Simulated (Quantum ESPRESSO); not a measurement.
# Bands by layer and vacuum level of monolayer H-MoS2, strain -3 %, part 3 of 4

How far below the vacuum do the levels of monolayer H-MoS2, strain -3 % lie, and where along the normal do they sit?

Quantum ESPRESSO 7.5; DFT, PBEsol, plane waves, ultrasoft GBRV pseudopotentials, scalar-relativistic.

So far, gap on the k-mesh (eV): step 3 (relaxing the atoms) 1.85.

**4. Self-consistent run**

The self-consistent run comes first.

scf.in

```
&control
  calculation = 'scf'
  prefix = 'pes'
  outdir = './tmp'
  pseudo_dir = './pp'
  tprnfor = .true.
/
&system
  ibrav = 0
  nat = 3
  ntyp = 2
  ecutwfc = 40.0
  ecutrho = 200.0
  occupations = 'smearing'
  nbnd = 21
  smearing = 'fd'
  degauss = 0.00147
/
&electrons
  conv_thr = 1.8e-08
  mixing_beta = 0.3
  electron_maxstep = 120
  mixing_mode = 'local-TF'
/
ATOMIC_SPECIES
S 32.0600 s_pbesol_v1.4.uspp.F.UPF
Mo 95.9500 mo_pbesol_v1.uspp.F.UPF
CELL_PARAMETERS angstrom
 3.073930080 0.000000000 0.000000000
 -1.536965040 2.662100300 0.000000000
 0.000000000 0.000000000 18.130297810
ATOMIC_POSITIONS crystal
S 0.666666670 0.333333330 0.587033650
Mo 0.333333330 0.666666670 0.500000000
S 0.666666670 0.333333330 0.412966350
K_POINTS automatic
12 12 1 0 0 0
```

Launch:

```
OMP_NUM_THREADS=1 mpirun -n 4 pw.x -nk 4 -in scf.in > scf.out
```

What it wrote:

```text
[banner, memory and clock lines left out]
Program PWSCF v.7.5 starts

          URL

     Message from routine setup:
     using ibrav=0 with symmetry is DISCOURAGED, use correct ibrav instead

     G-vector sticks info

     bravais-lattice index     =            0
     lattice parameter (alat)  =       5.8089  a.u.
     unit-cell volume          =    1001.1979 (a.u.)^3
     number of atoms/cell      =            3
     number of atomic types    =            2
     number of electrons       =        26.00
     number of Kohn-Sham states=           21
     kinetic-energy cutoff     =      40.0000  Ry
     charge density cutoff     =     200.0000  Ry
     scf convergence threshold =      1.8E-08
     mixing beta               =       0.3000
     number of iterations used =            8  local-TF  mixing
     Exchange-correlation= SLA  PW   PSX  PSC
                           (   1   4  10   8   0   0   0)

     celldm(1)=   5.808886  celldm(2)=   0.000000  celldm(3)=   0.000000
     celldm(4)=   0.000000  celldm(5)=   0.000000  celldm(6)=   0.000000

     crystal axes: (cart. coord. in units of alat)
               a(1) = (   1.000000   0.000000   0.000000 )
               a(2) = (  -0.500000   0.866025   0.000000 )
               a(3) = (   0.000000   0.000000   5.898084 )

     reciprocal axes: (cart. coord. in units 2 pi/alat)
               b(1) = (  1.000000  0.577351 -0.000000 )
               b(2) = (  0.000000  1.154701  0.000000 )
               b(3) = (  0.000000 -0.000000  0.169547 )

     PseudoPot. # 1 for S  read from file:
     ./pp/s_pbesol_v1.4.uspp.F.UPF
     Pseudo is Ultrasoft + core correction, Zval =  6.0
     Generated by new atomic code, or converted to UPF format
     Using radial grid of  907 points,  6 beta functions with:
                l(1) =   0
                l(2) =   0
                l(3) =   1
                l(4) =   1
                l(5) =   2
                l(6) =   2
     Q(r) pseudized with  8 coefficients,  rinner =    1.300   1.300   1.300
                                                       1.300   1.300

     PseudoPot. # 2 for Mo read from file:
     ./pp/mo_pbesol_v1.uspp.F.UPF
     Pseudo is Ultrasoft + core correction, Zval = 14.0
     Generated by new atomic code, or converted to UPF format
     Using radial grid of  889 points,  6 beta functions with:
                l(1) =   0
                l(2) =   0
                l(3) =   1
                l(4) =   1
                l(5) =   2
                l(6) =   2
     Q(r) pseudized with  6 coefficients,  rinner =    1.000   1.000   1.000
                                                       1.000   1.000

     atomic species   valence    mass     pseudopotential
     S                 6.00    32.06000     S ( 1.00)
     Mo               14.00    95.95000     Mo( 1.00)

     12 Sym. Ops. (no inversion) found

   Cartesian axes

     site n.     atom                  positions (alat units)
         1        S      tau(   1) = (   0.5000000   0.2886750   3.4623738  )
         2        Mo     tau(   2) = (  -0.0000000   0.5773500   2.9490420  )
         3        S      tau(   3) = (   0.5000000   0.2886750   2.4357102  )

     number of k points=    19  Fermi-Dirac smearing, width (Ry)=  0.0015
                       cart. coord. in units 2pi/alat
        k(    1) = (   0.0000000   0.0000000   0.0000000), wk =   0.0138889
        k(    2) = (   0.0000000   0.0962251   0.0000000), wk =   0.0833333
        k(    3) = (   0.0000000   0.1924502   0.0000000), wk =   0.0833333
        k(    4) = (   0.0000000   0.2886753   0.0000000), wk =   0.0833333
        k(    5) = (   0.0000000   0.3849004   0.0000000), wk =   0.0833333
        k(    6) = (   0.0000000   0.4811254   0.0000000), wk =   0.0833333
        k(    7) = (   0.0000000  -0.5773505   0.0000000), wk =   0.0416667
        k(    8) = (   0.0833333   0.1443376   0.0000000), wk =   0.0833333
        k(    9) = (   0.0833333   0.2405627   0.0000000), wk =   0.1666667
        k(   10) = (   0.0833333   0.3367878   0.0000000), wk =   0.1666667
        k(   11) = (   0.0833333   0.4330129   0.0000000), wk =   0.1666667
        k(   12) = (   0.0833333   0.5292380   0.0000000), wk =   0.1666667
        k(   13) = (   0.1666667   0.2886753   0.0000000), wk =   0.0833333
        k(   14) = (   0.1666667   0.3849004   0.0000000), wk =   0.1666667
        k(   15) = (   0.1666667   0.4811254   0.0000000), wk =   0.1666667
        k(   16) = (   0.1666667   0.5773505   0.0000000), wk =   0.0833333
        k(   17) = (   0.2500000   0.4330129   0.0000000), wk =   0.0833333
        k(   18) = (   0.2500000   0.5292380   0.0000000), wk =   0.1666667
        k(   19) = (   0.3333333   0.5773505   0.0000000), wk =   0.0277778

     Dense  grid:    47741 G-vectors     FFT dimensions: (  27,  27, 160)

     Smooth grid:    34223 G-vectors     FFT dimensions: (  24,  24, 144)

     Initial potential from superposition of free atoms

     starting charge      25.9990, renormalised to      26.0000

     negative rho (up, down):  2.346E-03 0.000E+00
     Starting wfcs are   21 randomized atomic wfcs

     per-process dynamical memory:    67.2 Mb

     Self-consistent Calculation

     iteration #  1     ecut=    40.00 Ry     beta= 0.30
     Davidson diagonalization with overlap
     ethr =  1.00E-02,  avg # of iterations =  6.9

     Threshold (ethr) on eigenvalues was too large:
     Diagonalizing with lowered threshold

     Davidson diagonalization with overlap
     ethr =  5.79E-04,  avg # of iterations =  2.9

     negative rho (up, down):  1.257E-03 0.000E+00

     total energy              =    -187.59873854 Ry
     estimated scf accuracy    <       0.16844424 Ry

     iteration #  2     ecut=    40.00 Ry     beta= 0.30
     Davidson diagonalization with overlap
     ethr =  6.48E-04,  avg # of iterations =  1.0

     negative rho (up, down):  1.855E-04 0.000E+00

     total energy              =    -187.55295253 Ry
     estimated scf accuracy    <       0.11611840 Ry

     iteration #  3     ecut=    40.00 Ry     beta= 0.30
     Davidson diagonalization with overlap
     ethr =  4.47E-04,  avg # of iterations =  3.4

     negative rho (up, down):  1.844E-04 0.000E+00

     total energy              =    -187.57195098 Ry
     estimated scf accuracy    <       0.00747960 Ry

     iteration #  4     ecut=    40.00 Ry     beta= 0.30
     Davidson diagonalization with overlap
     ethr =  2.88E-05,  avg # of iterations =  5.9

     negative rho (up, down):  1.872E-04 0.000E+00

     total energy              =    -187.57055827 Ry
     estimated scf accuracy    <       0.00537872 Ry

     iteration #  5     ecut=    40.00 Ry     beta= 0.30
     Davidson diagonalization with overlap
     ethr =  2.07E-05,  avg # of iterations =  5.5

     negative rho (up, down):  1.573E-04 0.000E+00

     total energy              =    -187.57083168 Ry
     estimated scf accuracy    <       0.00207053 Ry

     iteration #  6     ecut=    40.00 Ry     beta= 0.30
     Davidson diagonalization with overlap
     ethr =  7.96E-06,  avg # of iterations =  1.7

     negative rho (up, down):  1.668E-04 0.000E+00

     total energy              =    -187.57053060 Ry
     estimated scf accuracy    <       0.00146477 Ry

     iteration #  7     ecut=    40.00 Ry     beta= 0.30
     Davidson diagonalization with overlap
     ethr =  5.63E-06,  avg # of iterations =  7.2

     negative rho (up, down):  2.662E-03 0.000E+00

     total energy              =    -187.57024587 Ry
     estimated scf accuracy    <       0.00108332 Ry

     iteration #  8     ecut=    40.00 Ry     beta= 0.30
     Davidson diagonalization with overlap
     ethr =  4.17E-06,  avg # of iterations =  6.7

     negative rho (up, down):  3.292E-03 0.000E+00

     total energy              =    -187.57046930 Ry
     estimated scf accuracy    <       0.00021719 Ry

     iteration #  9     ecut=    40.00 Ry     beta= 0.30
     Davidson diagonalization with overlap
     ethr =  8.35E-07,  avg # of iterations =  4.1

     negative rho (up, down):  3.362E-03 0.000E+00

     total energy              =    -187.57049793 Ry
     estimated scf accuracy    <       0.00024493 Ry

     iteration # 10     ecut=    40.00 Ry     beta= 0.30
     Davidson diagonalization with overlap
     ethr =  8.35E-07,  avg # of iterations =  4.5

     negative rho (up, down):  2.804E-03 0.000E+00

     total energy              =    -187.57053230 Ry
     estimated scf accuracy    <       0.00000637 Ry

     iteration # 11     ecut=    40.00 Ry     beta= 0.30
     Davidson diagonalization with overlap
     ethr =  2.45E-08,  avg # of iterations =  2.1

     negative rho (up, down):  2.524E-03 0.000E+00

     total energy              =    -187.57053361 Ry
     estimated scf accuracy    <       0.00000214 Ry

     iteration # 12     ecut=    40.00 Ry     beta= 0.30
     Davidson diagonalization with overlap
     ethr =  8.22E-09,  avg # of iterations =  2.0

     negative rho (up, down):  2.510E-03 0.000E+00

     total energy              =    -187.57053392 Ry
     estimated scf accuracy    <       0.00000036 Ry

     iteration # 13     ecut=    40.00 Ry     beta= 0.30
     Davidson diagonalization with overlap
     ethr =  1.38E-09,  avg # of iterations =  3.6

     negative rho (up, down):  2.505E-03 0.000E+00

     total energy              =    -187.57053396 Ry
     estimated scf accuracy    <       0.00000007 Ry

     iteration # 14     ecut=    40.00 Ry     beta= 0.30
     Davidson diagonalization with overlap
     ethr =  2.62E-10,  avg # of iterations =  3.1

     negative rho (up, down):  2.505E-03 0.000E+00

     End of self-consistent calculation

          k = 0.0000 0.0000 0.0000 (  4263 PWs)   bands (ev):

   -60.7496 -35.0009 -34.6420 -34.6420 -14.5223 -13.1783  -6.0498  -2.5858
    -2.5858  -2.1801  -1.3811  -1.3811  -0.4184   2.9919   2.9919   3.2200
     3.2200   4.8928   5.2754   5.9767   6.6929

          k = 0.0000 0.0962 0.0000 (  4242 PWs)   bands (ev):

   -60.7456 -34.9935 -34.6789 -34.6502 -14.4030 -13.1267  -5.9146  -2.8454
    -2.5572  -2.4608  -1.5692  -1.1938  -0.4378   2.8293   2.8551   3.0847
     3.1881   5.0516   5.4231   6.1611   7.2022

          k = 0.0000 0.1925 0.0000 (  4248 PWs)   bands (ev):

   -60.7347 -34.9733 -34.7787 -34.6728 -14.0622 -12.9797  -5.5760  -3.4350
    -3.2145  -2.1136  -2.0068  -1.1932  -0.5942   2.2511   2.7429   2.7801
     3.6235   5.4914   5.8558   6.5884   7.8922

          k = 0.0000 0.2887 0.0000 (  4258 PWs)   bands (ev):

   -60.7198 -34.9456 -34.9128 -34.7034 -13.5525 -12.7618  -5.3353  -3.9365
    -3.9211  -2.4912  -1.6336  -1.5293  -0.9882   2.0439   2.5036   3.0591
     4.0472   6.1897   6.5327   7.1818   8.3325

          k = 0.0000 0.3849 0.0000 (  4294 PWs)   bands (ev):

   -60.7048 -35.0444 -34.9177 -34.7339 -12.9688 -12.5189  -5.6132  -4.5925
    -4.0853  -2.8956  -1.8970  -1.2164  -1.1723   2.2908   2.4108   3.5273
     4.3301   7.0796   7.2649   7.7923   8.0570

          k = 0.0000 0.4811 0.0000 (  4288 PWs)   bands (ev):

   -60.6938 -35.1391 -34.8972 -34.7560 -12.4677 -12.3203  -6.0613  -5.0938
    -4.2657  -3.1570  -2.1240  -0.9804  -0.8771   2.5092   2.7341   3.8295
     4.4698   6.8073   7.5583   7.9126   8.8344

          k = 0.0000-0.5774 0.0000 (  4272 PWs)   bands (ev):

   -60.6898 -35.1735 -34.8897 -34.7641 -12.2610 -12.2421  -6.2614  -5.2816
    -4.3771  -3.2469  -2.1961  -0.7847  -0.7843   2.5940   3.0049   3.9067
     4.5094   6.2264   7.7037   8.2827   8.9966

          k = 0.0833 0.1443 0.0000 (  4250 PWs)   bands (ev):

   -60.7381 -34.9797 -34.7454 -34.6676 -14.1728 -13.0273  -5.6732  -3.2621
    -2.9927  -2.2343  -2.0167  -1.0294  -0.5239   2.4013   2.6558   2.8392
     3.5434   5.3492   5.7150   6.4630   7.7692

          k = 0.0833 0.2406 0.0000 (  4253 PWs)   bands (ev):

[...]
4.0128   5.9213   6.2789   6.9905   8.2520

          k = 0.0833 0.3368 0.0000 (  4291 PWs)   bands (ev):

[...]
4.3476   6.7404   7.0425   7.6730   8.5676

          k = 0.0833 0.4330 0.0000 (  4295 PWs)   bands (ev):

[...]
4.4306   7.4030   7.7320   7.7868   8.4749

          k = 0.0833 0.5292 0.0000 (  4302 PWs)   bands (ev):

[...]
4.2605   6.4728   8.1856   8.4962   9.0668

          k = 0.1667 0.2887 0.0000 (  4272 PWs)   bands (ev):

[...]
4.4159   6.6225   6.9543   7.6281   8.7703

          k = 0.1667 0.3849 0.0000 (  4285 PWs)   bands (ev):

[...]
4.6289   7.5151   7.7858   8.2107   8.4530

          k = 0.1667 0.4811 0.0000 (  4283 PWs)   bands (ev):

[...]
4.6672   7.0806   8.5722   8.6016   9.3093

          k = 0.1667 0.5774 0.0000 (  4262 PWs)   bands (ev):

   -60.6863 -35.1301 -34.8833 -34.8484 -12.1434 -12.1095  -5.8429  -5.5412
    -4.2153  -3.3865  -2.4593  -2.1621  -0.3485   2.4300   3.3391   3.4331
     4.6475   6.5563   9.1686   9.1725   9.5869

          k = 0.2500 0.4330 0.0000 (  4296 PWs)   bands (ev):

   -60.6898 -35.0758 -34.8898 -34.8668 -12.3011 -12.2115  -5.5175  -5.3260
    -3.7290  -3.5757  -3.1536  -1.8313  -0.5741   2.2370   3.0316   3.1986
     4.9075   7.5863   8.3861   8.6159   9.0465

          k = 0.2500 0.5292 0.0000 (  4288 PWs)   bands (ev):

   -60.6843 -35.0820 -34.9202 -34.8796 -12.0823 -12.0220  -5.7235  -5.4161
    -4.0798  -3.3749  -3.3503  -2.2218  -0.2546   2.2096   2.9821   3.5432
     5.1274   7.0469   8.2437   9.2654  10.0128

          k = 0.3333 0.5774 0.0000 (  4254 PWs)   bands (ev):

   -60.6823 -35.0408 -34.9837 -34.8759 -12.0271 -11.9210  -5.8886  -5.0029
    -4.4346  -3.6642  -3.1876  -2.4292  -0.0636   2.0101   2.8335   3.7584
     5.3586   7.4170   7.4562   9.5455  10.7203

     the Fermi energy is     0.8136 ev

!    total energy              =    -187.57053399 Ry
     estimated scf accuracy    <          2.6E-09 Ry
     smearing contrib. (-TS)   =       0.00000000 Ry
     internal energy E=F+TS    =    -187.57053399 Ry

     The total energy is F=E-TS. E is the sum of the following terms:
     one-electron contribution =   -1022.97939004 Ry
     hartree contribution      =     512.74277090 Ry
     xc contribution           =     -36.10201639 Ry
     ewald contribution        =     358.76810154 Ry

     convergence has been achieved in  14 iterations

     negative rho (up, down):  2.505E-03 0.000E+00

     Forces acting on atoms (cartesian axes, Ry/au):

     atom    1 type  1   force =     0.00000000   -0.00000000    0.00243943
     atom    2 type  2   force =    -0.00000000   -0.00000000    0.00000000
     atom    3 type  1   force =     0.00000000   -0.00000000   -0.00243943

     Total force =     0.003450     Total SCF correction =     0.000144

     XML data file, charge density, pseudopotentials, collected wavefunctions

                                        0.00s GPU  (     378 calls)
```

Elapsed: 14 s, on 4 MPI ranks of Arm Neoverse V2, shared host.

This step gave:

```
free energy       : -2552.0271 eV
Fermi energy      : 0.8136 eV
gap on the k-mesh : 1.847 eV
```

**5. Planar potential and vacuum level**

pp.x writes the bare plus Hartree potential and average.x takes its planar mean, whose flat part in the vacuum is the vacuum level.

pp.in

```
&inputpp
  prefix = 'pes'
  outdir = './tmp'
  filplot = 'v.dat'
  plot_num = 11
/
```

average.in

```
1
v.dat
1.0
400
3
3.779
```

Launch:

```
OMP_NUM_THREADS=1 pp.x -in pp.in > pp.out
OMP_NUM_THREADS=1 average.x < average.in > average.out
```

What it wrote:

```text
[banner, memory and clock lines left out]
Program POST-PROC v.7.5 starts

          URL

     ./tmp/pes.save/

     IMPORTANT: XC functional enforced from input :
     Exchange-correlation= PBESOL
                           (   1   4  10   8   0   0   0)
     Any further DFT definition will be discarded
     Please, verify this is what you really want

     G-vector sticks info

     negative rho (up, down):  2.505E-03 0.000E+00

     Calling punch_plot, plot_num =  11
     Writing data to file  v.dat
     Message from routine chdens:
     namelist plot not found or invalid, exiting
```

Run time: 1.8 s. Hardware: 1 MPI rank.

This step gave:

```
ionisation potential, upper face                                    : 5.878 eV
upper vacuum level less the lowest empty level (Kohn–Sham affinity) : 4.031 eV
ionisation potential, lower face                                    : 5.878 eV
```

From the valence-band maximum. Planar mean, electrostatic potential against z:

| z (Å) | planar mean, electrostatic potential (eV) |
| --- | --- |
| 0 | 5.88 |
| 1 | 5.88 |
| 2 | 5.88 |
| 3 | 5.88 |
| 4 | 5.88 |
| 5 | 5.86 |
| 6 | 5.39 |
| 7 | -5.18 |
| 8 | -7.65 |
| 9 | -28.6 |
| 10 | -6.11 |
| 11 | -8.85 |
| 12 | 5.13 |
| 13 | 5.84 |
| 14 | 5.88 |
| 15 | 5.88 |
| 16 | 5.88 |
| 17 | 5.88 |
| 18 | 5.88 |

(Part 3 of 4 ends here.)

[Logs are printed without paths, hosts, clocks, repeated set-up lines and the standing remarks that a program may print on its own settings, such as how far it seeks lower states.]

[Hosts, paths, dates, database ids (printed as entryN), source tags and the programs' standing remarks are cut or masked in the printed files.]

[Maps of the electrostatic potential energy from the unnamed code leave out the sawtooth potential of an applied field or a dipole correction, so their vacuum need not be flat; work functions include it.]
